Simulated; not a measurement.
# Cu_i (void) in SnO2 (P4_2/mnm), charge +1, part 2 of 2

Aim: the structure, spin and electronic states of Cu_i (void) in SnO2 (P4_2/mnm) with charge +1. The model is a cell of 72 host atoms with 1 Cu put in.

Plane-wave PAW DFT, r2SCAN; relaxation and single points of a defect supercell at fixed charge in a uniform background.

So far: Starting point; Relaxation, r2SCAN.

## (3) Single point on the relaxed structure

Level of this step: plane-wave PAW DFT, r2SCAN; single point of a charged defect supercell on the structure relaxed with r2SCAN; PAW set soft_1.

The relaxed structure is kept and the sampling changed to a 2×2×2 shifted mesh. This run also reports how far each state near the gap is spread.

The sampling is now a 2×2×2 shifted mesh.

Contents of qp1.point/input.yaml:

```yaml
crystal:
  checkpoint: "../qp1.relax.run"
  host: checkpoint
total_charge: 1
basis:
  ecutwfc: 500
  xc_grid: 2
hamiltonian:
  xc: r2scan
  pseudopotentials: { kind: paw, paw: { folder: soft_1 } }
kpoints:
  mp_grid: { grid: [2, 2, 2], shift: [0.5, 0.5, 0.5] }
scf:
  occupations: { method: fermi_dirac, width: 0.01 }
  max_iter: 60
output:
  forces: true
  eigenvalues: true
  charged_corrections:
    epsilon: [4.6, 4.6, 4.91]
    static_epsilon: [13.48, 13.48, 10.42]
    defect_position: [0.0, 0.25, 0.75]
  eigenstates: { localisation: true }
  populations: true
  band_densities: [{ bands: [v1, v1] }, { bands: [c1, c1] }]
  write_density: true
  write_potential: true
  volumetric_format: npy
checkpoint:
  read: "../qp1.relax.run"
  write: "../qp1.point.run"
  compress: false
  write_wavefunctions: false
  write_every: 100000
```

On the command line:

```
> dft run input.yaml --threads 4 --pin off --max-ram 15073MiB --backend cpu --events-out ev --progress --plain --runs-dir out
```

Numbers of over 12 decimals in the logs are rounded to 6 here.

Output:

```text
[...]
crystal.checkpoint: the structure is that of <dir>, a `relax` run, at its step 11: its result, under r2scan at a charge of 1 e; 73 atoms read, 0 with a starting moment; crystal.structure_sha256 for this input is
[...]
Crystal: 73 atoms, lattice volume = 869.415 Å³
Basis set: ecut = 500 eV, 22119 PW (Γ), exchange–correlation on 144×144×144 points (8 copies of the dense FFT grid, shifted against one another)
Bands: 394, of which v1, the nominal top of the filled ones, is band 321 counted from 1 (320 counted from 0)
Symmetry: 1 space group operations
[...]
k-points: 4 of 8 (time reversal used)
[...]
SCF iter   6: F=-178870.683913 eV  HF=-178870.683913 eV  |F-HF|=4.16e-8  |Δ(HF+E_count)|=   2.23e-8  Δρ=3.87e-6  dr2=9.40e-8  dr2_τ=1.48e-8  ethr=1.56e-11  ⟨swp⟩=11.5  Hψ=12364  notcnv=0
SCF 1 converged in 6 iterations: F = -178870.683913 eV  dr2 = 9.40e-8
[...]
SCF converged after 6 iterations
Free energy (F): -178870.683913 eV
[...]
Internal energy: -178870.683913 eV  (E = F + TS)
E sigma→0 (E₀):  -178870.683913 eV
Fermi energy:    11.545310 eV
[...]
--- Forces (eV/Å), atoms counted from 1 ---
  atom   1  Sn    -0.00408020     0.00345937    -0.00551022
  atom   2  Sn    -0.00427796     0.00177785    -0.01040488
  [... 10 atoms left out ...]
  atom  13  Sn    -0.01775403     0.00406019    -0.00673220
  atom  14  Sn    -0.00403450     0.01514369     0.00912182
  atom  15  O      0.01276419     0.01657331     0.00145951
  [... 1 atom left out ...]
  atom  17  O      0.01701365    -0.00527580    -0.01709760
  [... 14 atoms left out ...]
  atom  32  Sn     0.00676954    -0.01340017     0.01056551
  [... 13 atoms left out ...]
  atom  46  O     -0.00577231     0.00164898    -0.00666805
  [... 2 atoms left out ...]
  atom  49  Sn     0.01574279    -0.00317414     0.00074431
  [... 2 atoms left out ...]
  atom  52  O     -0.00914005    -0.00885260     0.01597091
  [... 1 atom left out ...]
  atom  54  O     -0.00359770    -0.00769382    -0.00954640
  [... 18 atoms left out ...]
  atom  73  Cu     0.00038377     0.00171049    -0.00102947
  max |Σ_I F_I| component: 4.75e-4 eV/Å
[...]
F Makov-Payne    = n/a  (the rows are of the electrons' constant alone; dft place-levels tells what screens the charge)
[...]
--- Band table (eV) ---
[...]
[... further k-points left out ...]
--- Löwdin populations: 73 sites ---
  site symbol       q [e]
     0     Sn     12.1373
     1     Sn     12.1569
  [... 10 atoms left out ...]
    12     Sn     12.2012
    13     Sn     12.1664
    14      O      6.8478
  [... 1 atom left out ...]
    16      O      6.8759
  [... 14 atoms left out ...]
    31     Sn     12.1664
  [... 13 atoms left out ...]
    45      O      6.8576
  [... 2 atoms left out ...]
    48     Sn     12.2017
  [... 2 atoms left out ...]
    51      O      6.8475
  [... 1 atom left out ...]
    53      O      6.8757
  [... 18 atoms left out ...]
    72     Cu     18.1662
  spilling = 0.004975 (of n_electrons = 642.000000)
--- Band densities, each state counted as filled ---
  window                                       electrons  max residual (eV)  cut levels
  bands: [v1, v1]                               2.000000             2.4e-9           0
  bands: [c1, c1]                               2.000000             6.4e-5           0
```

Run time: 3.8 min. Hardware: 4 threads of Arm Neoverse V1, shared host; peak memory 7.4 GiB.

Under r2SCAN at a 2×2×2 shifted mesh the largest force component on this structure is 0.02 eV/Å.

From eigenstates.tsv, first k-point; energies on the run's zero. The participation number counts the atoms that a state is spread over, of 73; bands count from 0.

```
spin  band  energy (eV)  occupation  participation  largest share on  share
both   315        8.997        2.00           40.9               O65   0.04
both   316        9.482        2.00            1.4              Cu73   0.85
both   317        9.694        2.00            1.5              Cu73   0.81
both   318        9.954        2.00            1.5              Cu73   0.82
both   319       10.221        2.00            1.7              Cu73   0.76
both   320       11.016        2.00            2.4              Cu73   0.63
both   321       12.086        0.00           63.1              Cu73   0.05
both   322       13.520        0.00           64.1              Sn13   0.03
both   323       13.558        0.00           66.2              Sn14   0.03
both   324       13.782        0.00           67.0               Sn7   0.03
both   325       14.239        0.00           48.6              Sn13   0.06
```

Under r2SCAN at the first k-point of a 2×2×2 shifted mesh, the highest filled state is spread over 2 of 73 atoms, and the lowest empty one, 1.07 eV above it, is spread over 63 of 73 atoms.

Löwdin populations of the atoms near the centre, and their excess over far atoms of the same element, which can also hold differences between inequivalent host sites (the log counts sites from 0):

```
atom  distance from the centre (Å)  electrons  excess
Cu73                          0.56     18.166       -
 O17                          1.94      6.876   0.017
 O54                          1.94      6.876   0.016
 O52                          2.03      6.847  -0.012
 O15                          2.03      6.848  -0.011
Sn14                          2.63     12.166   0.037
Sn32                          2.63     12.166   0.037
Sn49                          2.69     12.202   0.073
```

Smooth density of the highest filled band in the ac plane at fractional y = 0.250, through the centre, with atoms of Sn and Cu within 0.45 Å of it.

Ten steps, logarithmic in the rise over the least value, from '0' (0.0 Å⁻³) to '9' (3.9 Å⁻³), each cell a mean:
```
000000000000000000000000000
210000000000000000000000001
431000000000000000000000023
840000000000000000000000016
960000000000000000000000028
630000000000000000000000015
320000000000000000000000012
000000000000000000000000000
000000000000000000000000000
000000000000000000000000000
000000000000000000000000000
000000000000000000000000000
000000000000000000000000000
000000000000000000000000000
000000000000000000000000000
000000000000000000000000000
000000000000000000000000000
000000000000000000000000000
000000000000000000000000000
000000000000000000000000000
000000000000000000000000000
000000000000000000000000000
000000000000000000000000000
000000000000000000000000000
```
Columns run along a (9.5 Å), rows up along c (9.6 Å). Atoms in or near the plane, at fractional coordinates: Sn at (0.25, 0.17), Sn at (0.25, 0.50), Sn at (0.27, 0.83), Sn at (0.75, 0.17), Sn at (0.75, 0.50), Sn at (0.73, 0.83), Cu at (0.00, 0.81).

Smooth density of the lowest empty band in the ac plane at fractional y = 0.250, through the centre, with atoms of Sn and Cu within 0.45 Å of it.

Ten steps, logarithmic in the rise over the least value, from '0' (0.00 Å⁻³) to '9' (0.29 Å⁻³), each cell a mean:
```
111122222211222111222222111
221222332222222222233322112
322223322322222223322332222
742233101332222223200232236
962233212332222223322332248
532223333222222222333332224
221122222222222222222222122
111122222211122111222222111
111222222211122111222222111
222222332222222222223222222
222233223222222222322232222
222232112322222222310133222
222232112322222222321232222
222223332222222222233322222
211222222221122112222222112
211122222211121111222222111
211122222211122111222221111
222222222222222222223222222
222223223222222222322232222
222232112322222222310132222
222232212322222222321232222
222223333222222222233322222
222222222221222122222222222
111122222211122111222221111
```
Columns run along a (9.5 Å), rows up along c (9.6 Å). Atoms in or near the plane, at fractional coordinates: Sn at (0.25, 0.17), Sn at (0.25, 0.50), Sn at (0.27, 0.83), Sn at (0.75, 0.17), Sn at (0.75, 0.50), Sn at (0.73, 0.83), Cu at (0.00, 0.81).

Valence density in the ac plane at fractional y = 0.250, through the centre, with atoms of Sn and Cu within 0.45 Å of it. It is the smooth field of the valence electrons, not physical close to the nuclei.

Values in e/Å³, 13 rows by 16 columns, each cell a mean:
```
 0  0  0  0  0  0  0  0  0  0  0  0  0  0  0  0
 6  1  0  3  7  2  0  0  0  0  1  6  5  0  0  3
32  1  0  3  7  2  0  0  0  0  1  7  5  1  0 16
 1  0  0  0  1  0  0  0  0  0  0  1  0  0  0  1
 0  0  0  0  0  0  0  0  0  0  0  0  0  0  0  0
 0  0  0  2  3  1  0  0  0  0  0  2  3  1  0  0
 0  0  1  6  9  1  0  0  0  0  0  6  9  2  0  0
 0  0  0  1  2  0  0  0  0  0  0  1  2  0  0  0
 0  0  0  0  0  0  0  0  0  0  0  0  0  0  0  0
 0  0  0  1  1  0  0  0  0  0  0  1  1  0  0  0
 0  0  1  6  9  1  0  0  0  0  0  6  9  2  0  0
 0  0  0  3  4  1  0  0  0  0  0  3  4  1  0  0
 0  0  0  0  0  0  0  0  0  0  0  0  0  0  0  0
```
Columns run along a (9.5 Å), rows up along c (9.6 Å). Atoms in or near the plane, at fractional coordinates: Sn at (0.25, 0.17), Sn at (0.25, 0.50), Sn at (0.27, 0.83), Sn at (0.75, 0.17), Sn at (0.75, 0.50), Sn at (0.73, 0.83), Cu at (0.00, 0.81).

From the caveats of place-levels on the r2SCAN run of this state at a 2×2×2 shifted mesh, each cut to its opening words:

- charge +1: it parts from the run at its places by a charge that spreads by about 3.6 Å along one vector (1.6 Å or more is wide), by its potential at epsilon [4.6, 4.6, [...]
- charge +1: its displacements don't fall off away from the defect: farther atoms stand 0.026 Å off the host's places

## (4) Outcome

| Quantity | Value |
| --- | --- |
| charge | +1 |
| total moment | none, the run has no spin polarisation |
| energy gained in the first finished relaxation of this state as set up | 3.11 eV, from the start as set up |
| largest displacement from the places given at the start | 0.55 Å |
| neighbours of Cu73 | O 1.88, O 1.88, O 2.22, O 2.23, O 2.53, O 2.53, Sn 2.57, Sn 2.57 Å |
| highest filled state at the first k-point | spread over 2 of 73 atoms |
| lowest empty state at the first k-point | 1.07 eV above it, spread over 63 of 73 atoms |

At charge +1 the cell relaxes by 3.11 eV from its start (a figure that depends in part on that start) in its first finished relaxation; after the last one (r2SCAN) atoms stand up to 0.55 Å from the places given at the start; at the first k-point the highest filled state is spread over 2 of 73 atoms and the lowest empty one lies 1.07 eV above it. place-levels (r2SCAN) holds charge +1 at 0 μB, and puts (+2/+1) at 1.40 eV and (+1/0) at 1.86 eV (with band filling) above the valence top, with a gap of 1.80 eV. The energy fell by 3.106 eV from the randomly displaced start; against the sites as typed, Cu73 ends farthest off, by 0.55 Å, once the mean shift is taken out. Against a neutral run at the same places, place-levels reads the difference in charge as wide (3.59 Å where it is widest against the cell, wide from 1.65 Å); the carrier so read can be that of either run. What this leaves open: r2SCAN makes the gap too small and tends to spread out bound carriers; spin–orbit coupling, which can matter with heavy atoms, is left out.

[Logs are printed without paths, hosts, clocks, repeated set-up lines and the standing remarks that a program may print on its own settings, such as how far it seeks lower states.]

[Hosts, paths, dates, database ids (printed as entryN), source tags and the programs' standing remarks are cut or masked in the printed files.]

[A defect's name tells the site on which it was built; relaxed atoms can leave that site.]

[For some hosts the program warned that the k-mesh of the response run may be too coarse for force constants and the static dielectric constant; such warnings are not shown here.]
